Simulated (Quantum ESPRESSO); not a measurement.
## Energy-loss spectra of TlBr at finite momentum

What would EELS show for TlBr at finite q?

Calculated with Quantum ESPRESSO 7.5; DFT, PBE, plane waves with norm-conserving potentials (PseudoDojo), scalar-relativistic, Liouville-Lanczos linear response at finite momentum transfer.

This is a report of a sequence of runs, with most program output left out.

## Step 1: The starting structure

It takes space group Pm-3m (No. 221, cubic). Conventional cell: a = 3.980 Å, b = 3.980 Å, c = 3.980 Å, α = 90.00°, β = 90.00°, γ = 90.00°. Nearest to Tl lie 8 Br at 3.45 Å. Br has 8 Tl at 3.45 Å nearest. Farther neighbours and most contacts between anions are not listed.

As a file:

```cif
data_structure
_symmetry_space_group_name_H-M 'Pm-3m'
_symmetry_Int_Tables_number 221
_cell_length_a 3.9800
_cell_length_b 3.9800
_cell_length_c 3.9800
_cell_angle_alpha 90.000
_cell_angle_beta 90.000
_cell_angle_gamma 90.000
_cell_volume 63.04
loop_
_atom_site_label
_atom_site_type_symbol
_atom_site_symmetry_multiplicity
_atom_site_Wyckoff_symbol
_atom_site_fract_x
_atom_site_fract_y
_atom_site_fract_z
_atom_site_occupancy
Tl1 Tl 1 a 0.00000 0.00000 0.00000 1
Br1 Br 1 b 0.50000 0.50000 0.50000 1
```

## Step 2: Ground state

First the ground state: is it a metal or has it a gap?

This step: DFT, PBE, plane waves with norm-conserving potentials (PseudoDojo), scalar-relativistic, ground state (Quantum ESPRESSO 7.5).

Contents of scf.in:

```
&control
  calculation = 'scf'
  prefix = 'x'
  outdir = './tmp'
  pseudo_dir = './'
  verbosity = 'high'
/
&system
  ibrav = 0
  nat = 2
  ntyp = 2
  ecutwfc = 70
  occupations = 'smearing'
  smearing = 'fd'
  degauss = 0.003675
  nbnd = 14
/
&electrons
  conv_thr = 1e-09
  electron_maxstep = 100
/
ATOMIC_SPECIES
  Tl 1.0 Tl.upf
  Br 1.0 Br.upf
CELL_PARAMETERS angstrom
  3.980000000000 0.000000000000 0.000000000000
  0.000000000000 3.980000000000 0.000000000000
  0.000000000000 0.000000000000 3.980000000000
ATOMIC_POSITIONS crystal
  Tl 0.000000000000 0.000000000000 0.000000000000
  Br 0.500000000000 0.500000000000 0.500000000000
K_POINTS automatic
  6 6 6 0 0 0
```

Command:

```sh
$ mpirun -n 4 pw.x -nk 4 -in scf.in
```

The job ended after 6.3 s (4 MPI ranks of Arm Neoverse V1, shared host; peak memory 0.08 GiB).

Read-outs, printed or worked out from the files:

```
total energy           : -153.2 Ry
gap on the k-mesh      : 1.864 eV
direct gap on the mesh : 1.864 eV
```

There is a gap, 1.86 eV on this mesh (points off the mesh can give less).

## Step 3: Ground state with the final occupations

With the gap or the metal settled, the ground state is repeated with the fitting occupations, and the later steps take its density.

scf.in: that of step 2 with these lines changed.

```diff
@@ -12,6 +12,3 @@
   ecutwfc = 70
-  occupations = 'smearing'
-  smearing = 'fd'
-  degauss = 0.003675
-  nbnd = 14
+  occupations = 'fixed'
 /
```

Command:

```sh
$ mpirun -n 4 pw.x -nk 4 -in scf.in
```

It took 5 s on 4 MPI ranks; peak memory 0.08 GiB; 20 s of CPU time.

## Step 4: Loss function, TDDFT

At finite momentum transfer the loss function −Im 1/ε shows plasmons and single-particle transitions.

This step: DFT, PBE, plane waves with norm-conserving potentials (PseudoDojo), scalar-relativistic, Liouville-Lanczos linear response at finite momentum transfer (Quantum ESPRESSO 7.5).

Contents of eels.in:

```
&lr_input
  prefix = 'x'
  outdir = './tmp'
  restart = .false.
/
&lr_control
  calculator = 'lanczos'
  itermax = 300
  q1 = 0.19003
  q2 = 0.0
  q3 = 0.0
  approximation = 'TDDFT'
  pseudo_hermitian = .true.
/
```

Contents of spectrum.in:

```
&lr_input
  prefix = 'x'
  outdir = './tmp'
  eels = .true.
  itermax0 = 300
  itermax = 20000
  extrapolation = 'osc'
  epsil = 0.02205
  units = 1
  start = 0.0
  end = 40
  increment = 0.08
/
```

Command:

```sh
$ mpirun -n 4 turbo_eels.x -nk 4 -in eels.in
$ turbo_spectrum.x -in spectrum.in
```

Elapsed: 3.2 min, on 4 MPI ranks; peak memory 0.18 GiB; 13 min of CPU time.

Read-outs, printed or worked out from the files:

```
f-sum rule violated by                                    : 43.66 %
centre of weight of the strongest loss peak in the window : 17.22 eV
```

|q| = 0.30 Å⁻¹. The momentum lies along (1.00, 0.00, 0.00); sum at mesh points, not converged in k. Table of loss function −Im 1/ε(q,E), q = 0.30 Å⁻¹ by energy loss; read off at these points:

```tsv
energy loss (eV)	loss function −Im 1/ε(q,E), q = 0.30 Å⁻¹
0.0	0
2.0	0.00583
4.0	0.0180
6.0	0.175
8.0	0.388
10.0	0.551
12.0	0.679
14.0	0.816
16.0	0.954
17.0	0.983
18.0	0.957
20.0	0.787
22.0	0.635
24.0	0.566
26.0	0.540
28.0	0.508
30.0	0.453
32.0	0.390
34.0	0.329
36.0	0.275
38.0	0.231
40.0	0.204
```

The loss function −Im 1/ε(q,E), q = 0.30 Å⁻¹ has its highest peak at 17.0 eV.

## Step 5: Loss function, RPA

eels.in: that of step 4 with these lines changed.

```diff
@@ -11,3 +11,3 @@
   q3 = 0.0
-  approximation = 'TDDFT'
+  approximation = 'RPA_with_CLFE'
   pseudo_hermitian = .true.
```

spectrum.in is that of step 4.

It took 3.2 min on 4 MPI ranks; peak memory 0.18 GiB.

This step gave:

```
f-sum rule violated by                                    : 45.63 %
centre of weight of the strongest loss peak in the window : 17.30 eV
```

|q| = 0.30 Å⁻¹. The momentum lies along (1.00, 0.00, 0.00); sum at mesh points, not converged in k. The loss function −Im 1/ε(q,E), q = 0.30 Å⁻¹ by energy loss; read off at these points:

```tsv
energy loss (eV)	loss function −Im 1/ε(q,E), q = 0.30 Å⁻¹
0.0	0
1.0	0.00270
2.0	0.00585
3.0	0.0102
4.0	0.0180
5.0	0.0440
6.0	0.180
7.0	0.304
8.0	0.407
9.0	0.494
10.0	0.566
11.0	0.626
12.0	0.681
13.0	0.737
14.0	0.794
15.0	0.848
16.0	0.886
16.6	0.893
17.0	0.890
18.0	0.851
19.0	0.782
20.0	0.705
21.0	0.639
22.0	0.594
23.0	0.567
24.0	0.554
25.0	0.547
26.0	0.540
27.0	0.525
28.0	0.502
29.0	0.473
30.0	0.441
31.0	0.408
32.0	0.378
33.0	0.350
34.0	0.325
35.0	0.300
36.0	0.276
37.0	0.254
38.0	0.233
39.0	0.215
40.0	0.202
```

The centre of weight of the strongest loss peak goes from 17.2 to 17.3 eV, at about the same cost.

## Step 6: Outcome

```
centre of weight of the strongest loss peak in the window (loss function, TDDFT, q = 0.30 per Å) : 17.2 eV
centre of weight of the strongest loss peak in the window (loss function, RPA, q = 0.30 per Å)   : 17.3 eV
```

**Reading.** The centre of weight of the loss peak changes by under 1 % in “loss function, RPA”. At q = 0.30 Å⁻¹ the loss function has distinct maxima near 17.1 eV. Heights and fine structure depend on the k-mesh and the broadening typed, and on the length of the Lanczos chain. Spin-orbit coupling is left out although heavy atoms are present. The window ends at 40 eV, and stronger loss can lie above it. Excitons are missing, and the PBE gap shifts the onset of loss.

[Machine, clock, banner and «Message from routine» lines are left out of the logs.]

[Logs are printed without paths, hosts, clocks, repeated set-up lines and the standing remarks that a program may print on its own settings, such as how far it seeks lower states.]

[Hosts, paths, dates, database ids (printed as entryN), source tags and the programs' standing remarks are cut or masked in the printed files.]
